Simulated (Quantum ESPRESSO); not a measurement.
# Simulated XPS, UPS and emission spectra of Ga, part 10 of 19

Aim: the valence spectrum of Ga from He I to hard X-rays, and which orbitals make each feature.

Quantum ESPRESSO 7.5; DFT, PBE, plane waves, ultrasoft GBRV pseudopotentials, scalar-relativistic (the session's first sound run).

So far, pressure (GPa): step 2 (the base run: self-consistent run) 1.30; step 6 (with spin–orbit coupling: self-consistent run) 1.99; step 8 (with PBEsol: self-consistent run) -2.22.

### 12. Another volume: self-consistent run

This step: DFT, PBE, plane waves, ultrasoft GBRV pseudopotentials, scalar-relativistic (Quantum ESPRESSO 7.5).

A changed volume shows how band widths and levels follow the bond length.

The cell differs from the one that the last finished run ended in (a 4.448 → 4.388 Å, b 4.448 → 4.388 Å, c 4.524 → 4.463 Å).

Input file scf.in:

```
&control
  calculation = 'scf'
  prefix = 'pes'
  outdir = './tmp'
  pseudo_dir = './pp'
  tprnfor = .true.
  tstress = .true.
/
&system
  ibrav = 0
  nat = 4
  ntyp = 1
  ecutwfc = 40.0
  ecutrho = 200.0
  occupations = 'smearing'
  nbnd = 50
  smearing = 'fd'
  degauss = 0.00367
/
&electrons
  conv_thr = 2.4e-08
  mixing_beta = 0.5
  electron_maxstep = 120
/
ATOMIC_SPECIES
Ga 69.7230 ga_pbe_v1.4.uspp.F.UPF
CELL_PARAMETERS angstrom
 2.230935442 -3.778730140 0.000000000
 2.230935442 3.778730140 0.000000000
 0.000000000 0.000000000 4.462857370
ATOMIC_POSITIONS crystal
Ga 0.345100000 0.654900000 0.419000000
Ga 0.154900000 0.845100000 0.919000000
Ga 0.654900000 0.345100000 0.581000000
Ga 0.845100000 0.154900000 0.081000000
K_POINTS automatic
10 10 8 0 0 0
```

Started as:

```console
> OMP_NUM_THREADS=1 mpirun -n 4 pw.x -nk 4 -in scf.in > scf.out
```

The program printed:

```text
[banner, memory and clock lines left out]
Program PWSCF v.7.5 starts

          URL

     Message from routine setup:
     using ibrav=0 with symmetry is DISCOURAGED, use correct ibrav instead

     G-vector sticks info

     bravais-lattice index     =            0
     lattice parameter (alat)  =       8.2924  a.u.
     unit-cell volume          =     507.7764 (a.u.)^3
     number of atoms/cell      =            4
     number of atomic types    =            1
     number of electrons       =        76.00
     number of Kohn-Sham states=           50
     kinetic-energy cutoff     =      40.0000  Ry
     charge density cutoff     =     200.0000  Ry
     scf convergence threshold =      2.4E-08
     mixing beta               =       0.5000
     number of iterations used =            8  plain     mixing
     Exchange-correlation=  SLA  PW   PBX  PBC
                           (   1   4   3   4   0   0   0)

     celldm(1)=   8.292405  celldm(2)=   0.000000  celldm(3)=   0.000000
     celldm(4)=   0.000000  celldm(5)=   0.000000  celldm(6)=   0.000000

     crystal axes: (cart. coord. in units of alat)
               a(1) = (   0.508400  -0.861121   0.000000 )
               a(2) = (   0.508400   0.861121   0.000000 )
               a(3) = (   0.000000   0.000000   1.017024 )

     reciprocal axes: (cart. coord. in units 2 pi/alat)
               b(1) = (  0.983478 -0.580638  0.000000 )
               b(2) = (  0.983478  0.580638 -0.000000 )
               b(3) = ( -0.000000  0.000000  0.983261 )

     PseudoPot. # 1 for Ga read from file:
     ./pp/ga_pbe_v1.4.uspp.F.UPF
     Pseudo is Ultrasoft + core correction, Zval = 19.0
     Generated by new atomic code, or converted to UPF format
     Using radial grid of  871 points,  6 beta functions with:
                l(1) =   0
                l(2) =   0
                l(3) =   1
                l(4) =   1
                l(5) =   2
                l(6) =   2
     Q(r) pseudized with  8 coefficients,  rinner =    1.250   1.250   1.250
                                                       1.250   1.250

     atomic species   valence    mass     pseudopotential
     Ga               19.00    69.72300     Ga( 1.00)

      8 Sym. Ops., with inversion, found ( 4 have fractional translation)

   Cartesian axes

     site n.     atom                  positions (alat units)
         1        Ga     tau(   1) = (   0.5083998   0.2667753   0.4261332  )
         2        Ga     tau(   2) = (   0.5083998   0.5943458   0.9346455  )
         3        Ga     tau(   3) = (   0.5083998  -0.2667753   0.5908912  )
         4        Ga     tau(   4) = (   0.5083998  -0.5943458   0.0823790  )

     number of k points=   155  Fermi-Dirac smearing, width (Ry)=  0.0037

     Number of k-points >= 100: set verbosity='high' to print them.

     Dense  grid:    24223 G-vectors     FFT dimensions: (  40,  40,  40)

     Smooth grid:    17321 G-vectors     FFT dimensions: (  36,  36,  36)

     Check: negative core charge=   -0.000002

     Initial potential from superposition of free atoms

     starting charge      72.0000, renormalised to      76.0000
     Starting wfcs are   48 randomized atomic wfcs +    2 random wfcs

     per-process dynamical memory:    89.9 Mb

     Self-consistent Calculation

     iteration #  1     ecut=    40.00 Ry     beta= 0.50
     Davidson diagonalization with overlap
     ethr =  1.00E-02,  avg # of iterations =  5.1

     total energy              =   -1643.29084511 Ry
     estimated scf accuracy    <      37.16566302 Ry

     iteration #  2     ecut=    40.00 Ry     beta= 0.50
     Davidson diagonalization with overlap
     ethr =  1.00E-02,  avg # of iterations =  2.6

     total energy              =   -1660.92714357 Ry
     estimated scf accuracy    <       9.21438444 Ry

     iteration #  3     ecut=    40.00 Ry     beta= 0.50
     Davidson diagonalization with overlap
     ethr =  1.00E-02,  avg # of iterations =  2.0

     total energy              =   -1661.08460189 Ry
     estimated scf accuracy    <       1.07523124 Ry

     iteration #  4     ecut=    40.00 Ry     beta= 0.50
     Davidson diagonalization with overlap
     ethr =  1.41E-03,  avg # of iterations =  2.1

     total energy              =   -1661.35579206 Ry
     estimated scf accuracy    <       0.00541424 Ry

     iteration #  5     ecut=    40.00 Ry     beta= 0.50
     Davidson diagonalization with overlap
     ethr =  7.12E-06,  avg # of iterations =  6.6

     total energy              =   -1661.35750941 Ry
     estimated scf accuracy    <       0.00446421 Ry

     iteration #  6     ecut=    40.00 Ry     beta= 0.50
     Davidson diagonalization with overlap
     ethr =  5.87E-06,  avg # of iterations =  2.0

     total energy              =   -1661.35822391 Ry
     estimated scf accuracy    <       0.00007364 Ry

     iteration #  7     ecut=    40.00 Ry     beta= 0.50
     Davidson diagonalization with overlap
     ethr =  9.69E-08,  avg # of iterations =  4.4

     total energy              =   -1661.35827344 Ry
     estimated scf accuracy    <       0.00005095 Ry

     iteration #  8     ecut=    40.00 Ry     beta= 0.50
     Davidson diagonalization with overlap
     ethr =  6.70E-08,  avg # of iterations =  2.1

     total energy              =   -1661.35828007 Ry
     estimated scf accuracy    <       0.00000188 Ry

     iteration #  9     ecut=    40.00 Ry     beta= 0.50
     Davidson diagonalization with overlap
     ethr =  2.48E-09,  avg # of iterations =  2.2

     total energy              =   -1661.35828036 Ry
     estimated scf accuracy    <       0.00000008 Ry

     iteration # 10     ecut=    40.00 Ry     beta= 0.50
     Davidson diagonalization with overlap
     ethr =  1.05E-10,  avg # of iterations =  4.0

     End of self-consistent calculation

     Number of k-points >= 100: set verbosity='high' to print the bands.

     the Fermi energy is    10.9662 ev

!    total energy              =   -1661.35828040 Ry
     estimated scf accuracy    <          7.4E-09 Ry
     smearing contrib. (-TS)   =      -0.00061806 Ry
     internal energy E=F+TS    =   -1661.35766234 Ry

     The total energy is F=E-TS. E is the sum of the following terms:
     one-electron contribution =   -1394.47920899 Ry
     hartree contribution      =     727.95219717 Ry
     xc contribution           =    -194.16548921 Ry
     ewald contribution        =    -800.66516132 Ry

     convergence has been achieved in  10 iterations

     Forces acting on atoms (cartesian axes, Ry/au):

     atom    1 type  1   force =     0.00000000    0.00410710   -0.00169680
     atom    2 type  1   force =    -0.00000000   -0.00410710   -0.00169680
     atom    3 type  1   force =    -0.00000000   -0.00410710    0.00169680
     atom    4 type  1   force =     0.00000000    0.00410710    0.00169680

     Total force =     0.008888     Total SCF correction =     0.000039

     Computing stress (Cartesian axis) and pressure

          total   stress  (Ry/bohr**3)                   (kbar)     P=       38.68
   0.00024959  -0.00000000   0.00000000           36.72       -0.00        0.00
  -0.00000000   0.00030277   0.00000000           -0.00       44.54        0.00
   0.00000000   0.00000000   0.00023653            0.00        0.00       34.79

     XML data file, charge density, pseudopotentials, collected wavefunctions

                                        0.00s GPU  (    1703 calls)
```

Wall time 75 s (4 MPI ranks of Arm Neoverse V2, shared host).

This step gave:

* free energy: -22603.9309 eV
* Fermi energy: 10.97 eV
* pressure: 3.868 GPa

For the pressure, step 2 gave 1.30 GPa; this run, with scale 0.96, gives 3.87 GPa (+198 %).

(Continued in part 11 of 19.)

[Logs are printed without paths, hosts, clocks, repeated set-up lines and the standing remarks that a program may print on its own settings, such as how far it seeks lower states.]

[Hosts, paths, dates, database ids (printed as entryN), source tags and the programs' standing remarks are cut or masked in the printed files.]

[Maps of the electrostatic potential energy from the unnamed code leave out the sawtooth potential of an applied field or a dipole correction, so their vacuum need not be flat; work functions include it.]

[Peak lists hold at most the 14 tallest peaks of each spectrum; further lines can be left out.]
